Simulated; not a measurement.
# Be_Sr (−1) in a 54-atom cell of SrO (Fm-3m), part 2 of 2

How does the lattice of SrO (Fm-3m) respond to Be_Sr at charge −1, and which states lie at the filling edge? The model is a cell of 54 host atoms with 1 Sr taken out and 1 Be put in.

Plane-wave PAW DFT, r2SCAN and PBEsol; relaxation and single points of a defect supercell at fixed charge in a uniform background.

So far: Starting point; Geometry, r2SCAN.

### 3. Levels and charges at this geometry

Level of this step: plane-wave PAW DFT, r2SCAN; single point of a charged defect supercell on the structure relaxed with r2SCAN; PAW set soft_1.

Defect states can disperse in a cell of this size, so the energy is taken again at a 2×2×2 shifted mesh, on the relaxed structure. This run also reports how far each state near the gap is spread, and the spin density at the nuclei.

The sampling is now a 2×2×2 shifted mesh.

Input file qm1_M1.point/input.yaml:

```yaml
crystal:
  checkpoint: "../qm1_M1.relax.run"
  host: checkpoint
total_charge: -1
basis:
  ecutwfc: 500
  xc_grid: 2
hamiltonian:
  xc: r2scan
  pseudopotentials: { kind: paw, paw: { folder: soft_1 } }
kpoints:
  mp_grid: { grid: [2, 2, 2], shift: [0.5, 0.5, 0.5] }
magnetization:
  spin_polarized: true
  initial_magnetization: 1
  spin_locking: { lock_magnetization: hard }
scf:
  occupations: { method: fermi_dirac, width: 0.01 }
  max_iter: 80
output:
  forces: true
  eigenvalues: true
  charged_corrections:
    epsilon: 3.86
    static_epsilon: 21.43
    defect_position: [0.5, 0.5, 0.5]
  eigenstates: { localisation: true }
  populations: true
  efg: {}
  band_densities: [{ bands: [v1, v1] }, { bands: [c1, c1] }]
  write_density: true
  write_potential: true
  volumetric_format: npy
  elf: true
checkpoint:
  read: "../qm1_M1.relax.run"
  write: "../qm1_M1.point.run"
  compress: false
  write_wavefunctions: false
  write_every: 100000
```

Command:

```bash
$ dft run input.yaml --threads 4 --pin off --max-ram 15073MiB --backend cpu --events-out ev --progress --plain --runs-dir out
```

Numbers of over 12 decimals in the logs are rounded to 6 here.

What it wrote:

```text
[...]
crystal.checkpoint: the structure is that of <dir>, a `relax` run, at its step 14: its result, under r2scan at a charge of -1 e; 54 atoms read, 0 with a starting moment; crystal.structure_sha256 for this input is
Sr: output.efg is read without spin–orbit coupling, which moves field gradients at and beside such atoms by some per cent and up to a factor of two; PAW files take it under magnetization.noncollinear and magnetization.spin_orbit
[...]
Crystal: 54 atoms, lattice volume = 927.516 Å³
Basis set: ecut = 500 eV, 23505 PW (Γ), exchange–correlation on 160×160×160 points (8 copies of the dense FFT grid, shifted against one another)
Bands: 267, of which v1, the nominal top of the filled ones, is band 213 counted from 1 (212 counted from 0)
Symmetry: 1 space group operations
[...]
k-points: 4 of 8 (time reversal used)
[...]
Stability of the state it starts from, as read at its close in the collinear treatment: not read, because the mixer in use, unlike msr1, does not test its closes by its own steps (another_mixer); its run was given moments
Starting moments: Σ|m| = 1 μB on 54 of 54 sites; this step starts from the density that it was given
[...]
SCF iter  10: F=-107955.028969 eV  HF=-107955.028969 eV  |F-HF|=1.70e-9  |Δ(HF+E_count)|=   2.47e-8  Δρ=6.44e-7 (↑6.44e-7 ↓6.31e-7)  dr2=1.13e-8  dr2_τ=1.48e-10  dr2_m=1.32e-10  M=1.000 μB ∫|m|=1.061 μB  ethr=1.11e-11  ⟨swp⟩=9.1  Hψ=13409  notcnv=0
SCF 1 converged in 10 iterations: F = -107955.028969 eV  dr2 = 1.13e-8
[...]
this state was not tested for a lower state beside it, because the mixer in use, unlike msr1, does not test its closes by its own steps (another_mixer; see scf.mixing.algorithm and scf.lower_state_search)
SCF converged after 10 iterations
Magnetization: 1.0000 μB (213.0000 up, 212.0000 down)
Absolute magnetization: 1.0620 μB (∫|ρ↑−ρ↓|, with the PAW one-centre terms)
[...]
Per-site moments (μB) at R_I (Å): [(0.00032539, 1.062515), (0.0034525, 1.028831), (0.000316553, 1.059260), [... 51 left out ...]
Free energy (F): -107955.028969 eV
[...]
Internal energy: -107955.028969 eV  (E = F + TS)
E sigma→0 (E₀):  -107955.028969 eV
Entropy (-TS):   -0.000000 eV (-0.000 meV/atom)
Fermi energy:    11.201337 (↑ 11.206435, ↓ 9.357212) eV
[...]
--- Forces (eV/Å), atoms counted from 1 ---
  atom   1  Sr     0.00372206     0.00446588     0.00403992
  atom   2  O     -0.00468962    -0.00386366    -0.00331392
  [... 24 atoms left out ...]
  atom  27  Be     0.00491442     0.10525809     0.10537446
  [... 1 atom left out ...]
  atom  29  Sr    -0.01848948    -0.01766235    -0.00061260
  atom  30  O     -0.00713956    -0.03548463    -0.13138607
  [... 2 atoms left out ...]
  atom  33  Sr    -0.01896901    -0.00100209    -0.01841283
  atom  34  O     -0.00711663    -0.13110112    -0.03558950
  [... 1 atom left out ...]
  atom  36  O      0.07528112    -0.00393493    -0.00372244
  [... 8 atoms left out ...]
  atom  45  Sr    -0.00006936    -0.01676015    -0.01574924
  atom  46  O     -0.05828364    -0.00960615    -0.00958493
  [... 1 atom left out ...]
  atom  48  O     -0.00282915     0.06390209    -0.00105469
  [... 3 atoms left out ...]
  atom  52  O     -0.00283110    -0.00014793     0.06472219
  [... 2 atoms left out ...]
  max |Σ_I F_I| component: 6.36e-3 eV/Å
--- PAW observables at the nuclei: V_zz in 10²¹ V/m², potentials from the cell's mean, atoms counted from 1 ---
  [... 52 lines on atoms farther from the defect left out ...]
  atom  27  Be V_zz =    +1.068699   η = 0.6321   by run symmetry: allowed
            electrostatic potential = -245.218677 V   contact ρ = 238.294778 e/Å³   contact ρ_s (e/Å³): all electrons +1.176095, valence +1.147290
  [... 2 lines on atoms farther from the defect left out ...]
  atom  29  Sr V_zz =    -2.927920   η = 0.7941   by run symmetry: allowed
[...]
atom  30  O  V_zz =    +2.509537   η = 0.8691   by run symmetry: allowed
[...]
atom  33  Sr V_zz =    -2.922828   η = 0.7943   by run symmetry: allowed
[...]
atom  34  O  V_zz =    +2.507940   η = 0.8713   by run symmetry: allowed
[...]
atom  36  O  V_zz =    -1.223065   η = 0.2200   by run symmetry: allowed
[...]
atom  45  Sr V_zz =    +4.296338   η = 0.9679   by run symmetry: allowed
[...]
atom  46  O  V_zz =    -1.276549   η = 0.2041   by run symmetry: allowed
[...]
atom  48  O  V_zz =    -1.928250   η = 0.2525   by run symmetry: allowed
[...]
atom  52  O  V_zz =    -1.927031   η = 0.2545   by run symmetry: allowed
[...]
--- Charged-cell corrections in eV (Makov–Payne, q = -1.000 e, ε = 3.860 of the electrons, 21.430 with the ions) ---
[...]
E_corr1          = +0.552417  (monopole, q²α_M/2εL)
  F Makov-Payne    = n/a  (the rows are of the electrons' constant alone; dft place-levels tells what screens the charge)
[...]
--- Band table (eV; the first three rows and the last of 8) ---
[...]
[... further k-points left out ...]
--- Löwdin populations: 54 sites ---
  site symbol       q [e]    m [muB]
     0     Sr      8.3357     0.0006
     1      O      7.3870     0.0028
  [... 24 atoms left out ...]
    26     Be      0.7699     0.3743
  [... 1 atom left out ...]
    28     Sr      8.3484     0.0196
    29      O      7.3938     0.0353
  [... 2 atoms left out ...]
    32     Sr      8.3484     0.0196
    33      O      7.3938     0.0352
  [... 1 atom left out ...]
    35      O      7.3800     0.0246
  [... 8 atoms left out ...]
    44     Sr      8.3481     0.0234
    45      O      7.3803     0.0252
  [... 1 atom left out ...]
    47      O      7.3868     0.0234
  [... 3 atoms left out ...]
    51      O      7.3868     0.0234
  [... 2 atoms left out ...]
  spilling = 0.019149 (of n_electrons = 425.000000)
--- Band densities, each state counted as filled ---
  window                                       electrons  max residual (eV)  cut levels
  bands: [v1, v1]                    1.000000 + 1.000000             3.0e-4           0
  bands: [c1, c1]                    1.000000 + 1.000000             3.5e-4           0
```

It took 6.7 min on 4 threads of Arm Neoverse V1, shared host; peak memory 6.4 GiB; 24 min of CPU time.

Under r2SCAN at a 2×2×2 shifted mesh the largest force component on this structure is 0.13 eV/Å, so it isn't at rest in these settings.

States next to the filling edge at the first k-point, on the run's own zero (eigenstates.tsv). The participation number counts the atoms that a state is spread over, of 54; bands count from 0.

```
spin  band  energy (eV)  occupation  participation  largest share on  share
down   206        7.065        1.00           15.1               O52   0.15
down   207        7.110        1.00            9.9               O36   0.20
down   208        7.154        1.00           12.4               O36   0.17
down   209        7.178        1.00            8.0               O46   0.22
down   210        7.276        1.00            4.5               O48   0.33
down   211        7.370        1.00            6.3               O46   0.26
down   212       11.554        0.00           46.7              Sr53   0.03
down   213       11.570        0.00           47.5               Sr5   0.03
down   214       11.593        0.00           45.6              Sr23   0.04
down   215       11.864        0.00           44.5              Be27   0.07
down   216       12.020        0.00           45.2               Sr5   0.05
  up   207        7.080        1.00           13.0               O36   0.18
  up   208        7.115        1.00            9.2               O46   0.21
  up   209        7.129        1.00           14.8               O36   0.13
  up   210        7.213        1.00            6.9               O48   0.26
  up   211        7.303        1.00            7.2               O46   0.23
  up   212       10.969        1.00            5.4              Be27   0.40
  up   213       11.552        0.00           46.9              Sr53   0.03
  up   214       11.567        0.00           47.6               Sr5   0.03
  up   215       11.589        0.00           45.7              Sr23   0.04
  up   216       11.989        0.00           44.3               Sr5   0.05
  up   217       12.047        0.00           45.5               Sr5   0.04
```

Under r2SCAN at the first k-point of a 2×2×2 shifted mesh, the highest filled state is spin up, spread over 5 of 54 atoms, and the lowest empty one, 0.58 eV above it, is spin up, spread over 47 of 54 atoms.

Valence electrons by atom (Löwdin), nearest atoms first, with the excess over far atoms of the same element, which can also hold differences between inequivalent host sites (the log counts sites from 0):

| atom | distance from the centre (Å) | electrons | excess |
| --- | --- | --- | --- |
| Be27 | 0.97 | 0.770 | - |
| O34 | 2.21 | 7.394 | 0.015 |
| O30 | 2.22 | 7.394 | 0.016 |
| O36 | 2.85 | 7.380 | 0.002 |
| O46 | 2.86 | 7.380 | 0.002 |
| O52 | 2.89 | 7.387 | 0.008 |
| O48 | 2.90 | 7.387 | 0.008 |
| Sr45 | 3.48 | 8.348 | 0.014 |

The largest moments in the atoms' spheres: Be27 0.06, O46 0.03, O48 0.03, O52 0.03, O36 0.03, O30 0.02 μB.

Isotropic hyperfine couplings from the contact spin densities (Fermi contact term with core polarisation, no dipolar part), the largest:

| atom | isotope | distance from the centre (Å) | contact spin density (e/Å³) | A (MHz) |
| --- | --- | --- | --- | --- |
| Be27 | 9Be | 0.97 | 1.18 | -109.5 |
| O30 | 17O | 2.22 | 0.856 | -76.9 |
| O34 | 17O | 2.21 | 0.856 | -76.9 |
| O46 | 17O | 2.86 | 0.468 | -42.1 |
| O36 | 17O | 2.85 | 0.461 | -41.4 |
| O48 | 17O | 2.90 | 0.359 | -32.2 |
| O52 | 17O | 2.89 | 0.359 | -32.2 |
| Sr9 | 87Sr | 3.82 | 0.736 | -21.2 |
| Sr21 | 87Sr | 3.64 | 0.313 | -9.0 |
| Sr25 | 87Sr | 3.64 | 0.312 | -9.0 |

Spin density in the ac plane at fractional y = 0.500, through the centre, with atoms of Sr and Be within 0.45 Å of it.

Values in e/Å³, 13 rows by 16 columns, each cell a mean:
```
0.00 0.00 0.00 0.00 0.00 0.00 0.00 0.00 0.00 0.00 0.00 0.00 0.00 0.00 0.00 0.00
0.00 0.00 0.00 0.00 0.00 0.00 0.00 0.00 0.00 0.00 0.00 0.00 0.00 0.00 0.00 0.00
0.00 0.00 0.00 0.00 0.00 0.00 0.00 0.00 0.00 0.00 0.00 0.00 0.00 0.00 0.00 0.00
0.00 0.00 0.00 0.00 0.00 0.00 0.00 0.00 0.00 0.00 0.00 0.00 0.00 0.00 0.00 0.00
0.00 0.00 0.00 0.00 0.00 0.01 0.02 0.02 0.01 0.00 0.00 0.00 0.00 0.00 0.00 0.00
0.00 0.00 0.00 0.00 0.00 0.00 0.04 0.09 0.05 0.02 0.00 0.00 0.00 0.00 0.00 0.00
0.00 0.00 0.00 0.00 0.00 0.00 0.02 0.12 0.11 0.04 0.01 0.00 0.00 0.00 0.00 0.00
0.00 0.00 0.00 0.00 0.00 0.00 0.00 0.03 0.07 0.04 0.02 0.00 0.00 0.00 0.00 0.00
0.00 0.00 0.00 0.00 0.00 0.00 0.00 0.00 0.01 0.02 0.01 0.00 0.00 0.00 0.00 0.00
0.00 0.00 0.00 0.00 0.00 0.00 0.00 0.00 0.00 0.00 0.00 0.00 0.00 0.00 0.00 0.00
0.00 0.00 0.00 0.00 0.00 0.00 0.00 0.00 0.00 0.00 0.00 0.00 0.00 0.00 0.00 0.00
0.00 0.00 0.00 0.00 0.00 0.00 0.00 0.00 0.00 0.00 0.00 0.00 0.00 0.00 0.00 0.00
0.00 0.00 0.00 0.00 0.00 0.00 0.00 0.00 0.00 0.00 0.00 0.00 0.00 0.00 0.00 0.00
```
Columns run along a (10.9 Å), rows up along c (10.9 Å). Atoms in or near the plane, at fractional coordinates: Sr at (0.17, 0.16), Sr at (0.15, 0.50), Sr at (0.17, 0.83), Sr at (0.50, 0.17), Be at (0.41, 0.50), Sr at (0.50, 0.82), Sr at (0.82, 0.18), Sr at (0.82, 0.50), Sr at (0.83, 0.84).

Electrostatic potential energy in the ac plane at fractional y = 0.500, through the centre, with atoms of Sr and Be within 0.45 Å of it. With pseudopotentials it is smooth inside the atoms' cores, unlike the true potential.

Ten even steps from '0' (-143 eV) to '9' (13 eV), each cell a mean:
```
9999999999999999999999999999999
9998889999999989999999988899999
9986347999999755799999974358999
9986002799999610269999973004899
9998411589999840038999997202799
9999876789999986458999999866899
9999999999999999889999999999999
9999999999999999999999999999999
9999999999999999999999999999999
9988899999999999999999988899999
9974368999988899999999863479999
9972005899987789999999961016999
9996203799998789999999985104899
9999866899999889999999998767899
9999999999999999999999999999999
9999999999999999999999999999999
9999999999999999999999999999999
9998899999999888999999987899999
9986357999999743689999962258999
9985002799999720158999972005899
9998301589999862038999997314799
9999866789999997668999999877899
9999999999999999999999999999999
9999999999999999999999999999999
```
Columns run along a (10.9 Å; values clipped at the 3rd and 97th percentile), rows up along c (10.9 Å). Atoms in or near the plane, at fractional coordinates: Sr at (0.17, 0.16), Sr at (0.15, 0.50), Sr at (0.17, 0.83), Sr at (0.50, 0.17), Be at (0.41, 0.50), Sr at (0.50, 0.82), Sr at (0.82, 0.18), Sr at (0.82, 0.50), Sr at (0.83, 0.84).

Valence density in the ac plane at fractional y = 0.500, through the centre, with atoms of Sr and Be within 0.45 Å of it. It is the smooth field of the valence electrons, not physical close to the nuclei.

Values in e/Å³, 13 rows by 16 columns, each cell a mean:
```
0.1 0.3 0.4 0.1 0.1 0.1 0.2 0.3 0.1 0.1 0.1 0.2 0.5 0.3 0.1 0.1
0.1 1.2 2.2 1.3 0.2 0.1 0.7 2.1 1.5 0.3 0.1 0.3 2.0 2.0 0.8 0.1
0.1 0.5 1.9 2.3 0.7 0.1 0.3 1.8 2.3 1.2 0.1 0.1 1.0 2.1 1.8 0.2
0.1 0.1 0.2 0.6 0.3 0.1 0.0 0.2 0.7 0.5 0.1 0.1 0.1 0.4 0.5 0.1
0.1 0.2 0.1 0.1 0.1 0.1 0.1 0.0 0.0 0.1 0.1 0.1 0.2 0.1 0.1 0.1
0.3 1.4 1.5 0.5 0.2 0.2 0.1 0.1 0.1 0.0 0.1 0.5 1.7 1.2 0.2 0.1
0.1 1.4 2.2 1.9 0.3 0.2 0.2 0.2 0.1 0.1 0.0 0.3 1.9 2.3 1.2 0.1
0.1 0.2 0.9 1.1 0.3 0.2 0.2 0.2 0.1 0.1 0.0 0.0 0.3 1.2 0.9 0.1
0.1 0.1 0.1 0.1 0.1 0.1 0.1 0.1 0.1 0.0 0.0 0.1 0.1 0.1 0.1 0.1
0.1 0.7 0.9 0.3 0.1 0.1 0.4 1.0 0.5 0.1 0.1 0.4 1.3 0.9 0.1 0.1
0.1 1.3 2.3 1.8 0.3 0.1 0.5 2.3 2.1 0.7 0.1 0.3 2.1 2.2 1.2 0.1
0.1 0.3 1.4 1.9 0.6 0.1 0.1 0.9 1.9 1.1 0.1 0.1 0.5 1.6 1.2 0.2
0.1 0.1 0.1 0.2 0.1 0.1 0.1 0.1 0.2 0.2 0.1 0.1 0.1 0.1 0.1 0.1
```
Columns run along a (10.9 Å), rows up along c (10.9 Å). Atoms in or near the plane, at fractional coordinates: Sr at (0.17, 0.16), Sr at (0.15, 0.50), Sr at (0.17, 0.83), Sr at (0.50, 0.17), Be at (0.41, 0.50), Sr at (0.50, 0.82), Sr at (0.82, 0.18), Sr at (0.82, 0.50), Sr at (0.83, 0.84).

### 4. Single point, PBEsol

PBEsol on the same structure is run to see how far the result rests on the functional, though not on the errors that semilocal functionals share; the sampling changes too, to one point at (¼, ¼, ¼), so differences hold both changes.

The sampling is now one point at (¼, ¼, ¼).

Input file qm1_M1.pbesol/input.yaml:

```yaml
crystal:
  checkpoint: "../qm1_M1.relax.run"
  host: checkpoint
total_charge: -1
basis:
  ecutwfc: 420
  xc_grid: 2
hamiltonian:
  xc: pbesol
  pseudopotentials: { kind: paw, paw: { folder: soft_1 }, xc_functional: pbe }
kpoints:
  mp_grid: { grid: [1, 1, 1], shift: [0.25, 0.25, 0.25] }
magnetization:
  spin_polarized: true
  initial_magnetization: 1
  spin_locking: { lock_magnetization: hard }
scf:
  occupations: { method: fermi_dirac, width: 0.01 }
  max_iter: 80
output:
  forces: true
  eigenvalues: true
  charged_corrections:
    epsilon: 3.86
    static_epsilon: 21.43
    defect_position: [0.5, 0.5, 0.5]
checkpoint:
  write: "../qm1_M1.pbesol.run"
  compress: false
  write_wavefunctions: false
  write_every: 100000
```

What it wrote:

```text
[...]
Crystal: 54 atoms, lattice volume = 927.516 Å³
Basis set: ecut = 420 eV, 18149 PW (Γ), exchange–correlation on 150×150×150 points (8 copies of the dense FFT grid, shifted against one another)
Bands: 267, of which v1, the nominal top of the filled ones, is band 213 counted from 1 (212 counted from 0)
Symmetry: 1 space group operations
[...]
k-points: 1
[...]
Starting moments: Σ|m| = 1 μB on 54 of 54 sites
[...]
SCF iter   1: F=—  HF=-106117.526501 eV  |F-HF|=—  |Δ(HF+E_count)|=         —  Δρ=5.06e-2 (↑5.06e-2 ↓4.97e-2)  dr2=8.69e1  dr2_m=7.94e-3  M=1.000 μB ∫|m|=1.002 μB  β_m=0.30  ethr=3.10e-3  ⟨swp⟩=11.0  Hψ=3130  notcnv=0  defer=26
[...]
spin=Collinear: Kerker preconditioning applied to the charge; magnetization (m = ρ↑ − ρ↓) channel mixes plain (no charge-response kernel on spin).
[...]
atom   1  Sr    -0.01777401    -0.00253883    -0.00249682
  atom   2  O      0.00417972     0.01844812     0.01886389
  [... 24 atoms left out ...]
  atom  27  Be    -0.00220901    -0.28221438    -0.28184857
  [... 1 atom left out ...]
  atom  29  Sr     0.05392362     0.05973322    -0.00516728
  atom  30  O      0.00299212     0.09243658     0.25521004
  [... 2 atoms left out ...]
  atom  33  Sr     0.05340807    -0.00513140     0.05893456
  atom  34  O      0.00301192     0.25524376     0.09203266
  [... 1 atom left out ...]
  atom  36  O     -0.13015956     0.00502012     0.00500549
  [... 8 atoms left out ...]
  atom  45  Sr     0.00001262     0.05012949     0.05147842
  atom  46  O      0.12406849     0.00910296     0.00890166
  [... 1 atom left out ...]
  atom  48  O      0.00246877    -0.11021245     0.00137128
  [... 3 atoms left out ...]
  atom  52  O      0.00250135     0.00223224    -0.10906454
  [... 2 atoms left out ...]
  max |Σ_I F_I| component: 6.82e-6 eV/Å
[...]
E_corr1          = +0.552417  (monopole, q²α_M/2εL)
[...]
--- Band table (eV) ---
[...]
[key lines of the parts left out:]
SCF converged after 15 iterations
Magnetization: 1.0000 μB (213.0000 up, 212.0000 down)
Free energy (F): -106099.807443 eV
Fermi energy:    10.906676 (↑ 10.906959, ↓ 9.291170) eV
```

Elapsed: 61 s, on 4 threads; peak memory 2.6 GiB; 4 min of CPU time.

Under PBEsol at one point at (¼, ¼, ¼) the largest force component on this structure is 0.28 eV/Å, so it isn't at rest in these settings. Filled and empty levels lie 0.40 eV apart, against 0.63 eV under r2SCAN at the same k-points.

The largest moments in the atoms' spheres: Be27 0.05, O46 0.02, O36 0.02, O48 0.02, O52 0.02, O30 0.01 μB.

From the caveats of place-levels on the r2SCAN run of this state at a 2×2×2 shifted mesh, each cut to its opening words:

- charge −1 (1 μB): a band-filling correction moves a carrier to the host's band edge, which changes its energy by -0.146 eV
- charge −1 (1 μB): its alignment with the host at atomic sites is doubtful: the cell is too small to show whether the defect's potential has decayed: take a larger one
- charge −1 (1 μB): the far atoms show a dipole or second moment of the defect's charge, for which the correction takes or leaves out 0.129 eV: further moments aren't read, and [...]
- charge −1 (1 μB): flagged: stability check not made

### 5. Summary of results

```
charge                                                                 : −1
total moment                                                           : 1.00 μB, locked in the input
energy gained in the first finished relaxation of this state as set up : 3.09 eV, from the randomly displaced start
largest displacement from the ideal sites (r2SCAN)                     : 0.96 Å
neighbours of Be27 (r2SCAN)                                            : O 1.59, O 1.59, Sr 2.86, O 3.01, O 3.02, Sr 3.26, Sr 3.26, Sr 3.26, Sr 3.26 Å
move of Be27 off its site                                              : 0.96 Å
highest filled state at the first k-point                              : spin up, spread over 5 of 54 atoms
lowest empty state at the first k-point                                : 0.58 eV above it, spin up, spread over 47 of 54 atoms
```

In words: At charge −1 the cell relaxes by 3.09 eV from its start (a figure that depends in part on that start) in its first finished relaxation; after the last one (r2SCAN) atoms stand up to 0.96 Å from the ideal sites; at the first k-point the highest filled state is spread over 5 of 54 atoms and the lowest empty one lies 0.58 eV above it. place-levels (r2SCAN) holds charge −1 at 1 μB, and puts (0/−1) at 4.63 eV (with band filling) above the valence top, with a gap of 3.80 eV. The energy fell by 3.090 eV from the randomly displaced start; against the sites as typed, Be27 ends farthest off, by 0.96 Å, once the mean shift is taken out. Be27 ends 0.97 Å from where it was put, so the defect's name tells the start alone. Under r2SCAN at a 2×2×2 shifted mesh the largest force component on this structure is 0.13 eV/Å, so it isn't at rest in these settings. Against a neutral run at the same places, place-levels reads the difference in charge as narrow (1.03 Å where it is widest against the cell, wide from 1.55 Å); the carrier so read can be that of either run. Under r2SCAN at a 2×2×2 shifted mesh, the place-levels run that reads this state adds a band-filling term of -0.15 eV, which it does where it finds carriers beyond a band edge of the host. Under PBEsol at one point at (¼, ¼, ¼), the place-levels run that reads this state adds a band-filling term of -0.22 eV, which it does where it finds carriers beyond a band edge of the host. What this leaves open: r2SCAN makes the gap too small and tends to spread out bound carriers; force components of up to 0.13 eV/Å remain in a run at the final settings.

[Logs are printed without paths, hosts, clocks, repeated set-up lines and the standing remarks that a program may print on its own settings, such as how far it seeks lower states.]

[Hosts, paths, dates, database ids (printed as entryN), source tags and the programs' standing remarks are cut or masked in the printed files.]

[A defect's name tells the site on which it was built; relaxed atoms can leave that site.]

[For some hosts the program warned that the k-mesh of the response run may be too coarse for force constants and the static dielectric constant; such warnings are not shown here.]
